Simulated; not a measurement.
# The (110) face of bcc W (6-atom slab): surface electronic structure, part 3 of 3

Aim: the bands that angle-resolved photoemission would see on the (110) face of bcc W (6-atom slab), and the vacuum level. Spin–orbit coupling is left out of the bands unless a step names it.

What experiments report for this system:
- Work function, clean W(110), literature thermionic value: 5.25 eV (thermionic emission (literature); single crystal used for calibration; Literature thermionic value used here to calibrate the spectrometer). Quoted in “Viable thermionic emission from graphene-covered metals”, 2012, arxiv:1204.5260.
- Band energy, binding energy below Fermi level of the Dirac-like surface resonance crossing at surface Gamma (kx = 0, ky = 0): 1.25 eV (spin-resolved time-of-flight momentum microscopy (ARPES); clean W(110) single-crystal surface; Surface resonance overlapping bulk bands, not a true gap state; crossing energy read from momentum-microscopy band sections.). “Spin texture of time-reversal symmetry invariant surface states on W(110)”, 2016, pmc:4942615.
- Relaxation, clean W(110), change of second interlayer spacing d23: 0 % (earlier experiment quoted in table; clean W(110) surface; quoted from earlier experiment, printed as 0 without uncertainty; caption gives percentage of the bulk lattice constant). Quoted in “Strain relaxation in small adsorbate islands: O on W(110)”, 2008, arxiv:0804.3953.

DFT, PBEsol, plane-wave PAW, scalar-relativistic; PAW set soft_1.

So far, work function, upper face (eV): step 2 (relaxation) 4.86.

## 3. Bands by layer (continued)

Sums over each group's atoms; left-over states aren't shared out by site. Site centres, by row:

| group | element | shell | occupied states | centre of occupied part (eV) | centre up to the window's top (eV) |
| --- | --- | --- | --- | --- | --- |
| layer 1 | W | 6s | 0.9853 | -3.974 | -3.898 |
| layer 1 | W | 5d | 4.854 | -2.446 | -2.354 |
| layer 2 | W | 6s | 0.8574 | -5.51 | -5.468 |
| layer 2 | W | 5d | 4.891 | -3.298 | -3.237 |
| layer 3 | W | 6s | 0.8763 | -5.337 | -5.299 |
| layer 3 | W | 5d | 4.898 | -3.183 | -3.114 |
| middle | W | 6s | 0.8763 | -5.337 | -5.299 |
| middle | W | 5d | 4.898 | -3.183 | -3.114 |
| other layers | W | 6s | 1.843 | -4.688 | -4.624 |
| other layers | W | 5d | 9.744 | -2.873 | -2.793 |

Shapes are the site's partial DOS without matrix elements, which overweights lines from ligand s bands. Emission peaks, by row:

| line | energy (eV) | height (%) |
| --- | --- | --- |
| W L-beta5 | -2.8 | 100 |

The spectra weight each projected shell by its atomic cross section (Dirac–Hartree–Slater) and angular factor, for linear light with the analyser at 0° from the polarisation. Broadening, on top of any smearing of the DOS itself: a Gaussian of 0.1 eV and a Lorentzian of 0.1 eV plus 0.05 times the binding energy (full widths), Fermi edge at 300 K. Each atom is damped by exp[−depth/(λ cos θ)], θ = 30° from the normal, λ from the universal curve. Curves are cut 10 eV under the photon energy, above any shell that the free atom's threshold puts out of reach, or at the lower edge of the window: 11.2 eV at 21.2 eV, 11.3 eV at 40.8 eV, 11.3 eV at 600 eV, 11.3 eV at 1486.7 eV and 11.3 eV at 9251.7 eV. A star in tables and legends marks shells that hold the states left over by the projection (2.3 % of the filled ones), a stand-in for orbitals that the files don't project on. Dipole terms alone, which is rough above 3 keV; no background, satellites or final-state effects.

Share of each shell in the spectrum's area (%), by photon energy:

| shell | 21.2 eV | 40.8 eV | 600 eV | 1486.7 eV | 9251.7 eV |
| --- | --- | --- | --- | --- | --- |
| W 6s | 0.1 | 0.1 | 5.0 | 3.7 | 16.2 |
| W 5d | 99.5 | 99.7 | 94.7 | 96.0 | 82.8 |

Regions along c: top from 14.8 to 22.1 Å, middle from 10.4 to 14.8 Å.

States with weight above 0.08 nearest the zero at (½,0) of the zone, within the window kept, -8.0 to 0.4 eV (levels that the program groups as degenerate share a row):

| E (eV) | weight, total | weight, top | weight, middle |
| --- | --- | --- | --- |
| -6.16 | 2.00 | 0.47 | 1.05 |
| -5.60 | 2.00 | 0.78 | 0.45 |
| -4.72 | 2.00 | 0.72 | 0.56 |
| -3.55 | 2.00 | 0.37 | 1.25 |
| -3.22 | 2.00 | 0.81 | 0.39 |
| -2.94 | 2.00 | 0.78 | 0.45 |
| -1.73 | 2.00 | 0.67 | 0.67 |
| -0.57 | 2.00 | 0.62 | 0.77 |

States with weight above 0.08 nearest the zero at Γ of the zone, within the window kept, -8.0 to 0.4 eV (levels that the program groups as degenerate share a row):

| E (eV) | weight, total | weight, top | weight, middle |
| --- | --- | --- | --- |
| -1.78 | 1.00 | 0.30 | 0.39 |
| -1.56 | 1.00 | 0.17 | 0.66 |
| -1.50 | 1.00 | 0.47 | 0.06 |
| -1.28 | 1.00 | 0.32 | 0.36 |
| -1.17 | 1.00 | 0.47 | 0.07 |
| -1.16 | 1.00 | 0.40 | 0.20 |
| -1.12 | 1.00 | 0.24 | 0.51 |
| -1.09 | 1.00 | 0.32 | 0.36 |
| -0.45 | 1.00 | 0.44 | 0.13 |
| 0.18 | 1.00 | 0.44 | 0.12 |

States with weight above 0.08 nearest the zero at (0,½) of the zone, within the window kept, -8.0 to 0.4 eV (levels that the program groups as degenerate share a row):

| E (eV) | weight, total | weight, top | weight, middle |
| --- | --- | --- | --- |
| -5.14 | 1.00 | 0.42 | 0.17 |
| -4.63 | 1.00 | 0.40 | 0.20 |
| -4.61 | 1.00 | 0.41 | 0.19 |
| -4.07 | 1.00 | 0.32 | 0.36 |
| -3.44 | 1.00 | 0.24 | 0.52 |
| -2.71 | 1.00 | 0.43 | 0.14 |
| -2.67 | 1.00 | 0.32 | 0.35 |
| -1.31 | 1.00 | 0.31 | 0.39 |
| -1.00 | 1.00 | 0.31 | 0.38 |
| 0.32 | 1.00 | 0.25 | 0.50 |

States with weight above 0.08 nearest the zero at (½,½) of the zone, within the window kept, -8.0 to 0.4 eV (levels that the program groups as degenerate share a row):

| E (eV) | weight, total | weight, top | weight, middle |
| --- | --- | --- | --- |
| -6.16 | 2.00 | 0.47 | 1.05 |
| -5.60 | 2.00 | 0.78 | 0.45 |
| -4.72 | 2.00 | 0.72 | 0.56 |
| -3.55 | 2.00 | 0.37 | 1.25 |
| -3.22 | 2.00 | 0.81 | 0.39 |
| -2.94 | 2.00 | 0.78 | 0.45 |
| -1.73 | 2.00 | 0.67 | 0.67 |
| -0.57 | 2.00 | 0.62 | 0.77 |

The largest force component on a free atom is 0.032 eV/Å, a little over the usual target of 0.03 eV/Å. The work function differs by 0.06 eV from that of the relaxation's coarser mesh, a measure of the mesh error. At the Fermi level the DOS is 4.03 states/eV a cell, and on the broadened curves W 5d holds 83 % of the total there.

## 4. Results

```yaml
work_function: 4.92 eV
w_5d_centre_of_the_filled_part_above_minus_10_ev_from_the_plotted_curve_layer_3: -3.16 eV
w_5d_centre_of_the_filled_part_above_minus_10_ev_from_the_plotted_curve_middle: -3.16 eV
w_5d_centre_of_the_filled_part_above_minus_10_ev_from_the_plotted_curve_layer_1: -2.41 eV
```

What this shows: The Fermi level of the (110) face of bcc W (6-atom slab) lies 4.92 eV below the vacuum. No level with weight over 0.3 between −3.0 and 0.4 eV at the labelled points has over 36 % of its weight in the top region and under 6 % in the middle, the test used here for a surface state; levels near these limits can still be surface states of a thicker slab. At 21.2 eV the valence spectrum has its highest listed peaks within 10.8 eV at 0.1 eV (W 5d), 1.9 eV (W 5d), 3.0 eV (W 5d) and 4.6 eV (W 5d). At 1486.7 eV the valence spectrum has its highest listed peaks within 10.9 eV at 0.1 eV (W 5d), 1.9 eV (W 5d), 3.0 eV (W 5d) and 4.7 eV (W 5d). The shell named is the one with most of the intensity, cross sections included, not always the one with most states there. In the main run, from 1486.7 eV towards hard X-rays the W 6s share grows by 12 points, as its cross section falls more slowly with photon energy than those of the shells it gains on. Against experiment, the work function is 4.92 eV here and 5.25 eV measured (quoted in “Viable thermionic emission from graphene-covered metals”, 2012, arxiv:1204.5260), 0.33 eV lower in the calculation. Papers on this face give 5.22 to 5.25 eV, so a single measurement carries that much doubt. Small or evenly spaced maxima in the DOS and spectra can be ripples of the k-mesh or the slab's few quantum-well levels. Spin–orbit coupling is left out, which matters for the heavy atoms here. The slab's own atoms span 11.0 Å, so bulk bands appear as a few quantum-well levels, and states of the two faces can mix.

Run times and hardware (PBEsol, W, 6 atoms, cutoff 420 eV), all on 4 threads of Intel Xeon 6975P-C (Granite Rapids), shared host:

| run | k-mesh | wall time |
| --- | --- | --- |
| relaxation of atoms | 14×14×1 | 24 s |
| SCF, states at listed k-points and DOS | 16×16×1 | 11 s |

[Logs are printed without paths, hosts, clocks, repeated set-up lines and the standing remarks that a program may print on its own settings, such as how far it seeks lower states.]

[Hosts, paths, dates, database ids (printed as entryN), source tags and the programs' standing remarks are cut or masked in the printed files.]

[Maps of the electrostatic potential energy from the program leave out the sawtooth potential of an applied field or a dipole correction, so their vacuum need not be flat; work functions include it.]
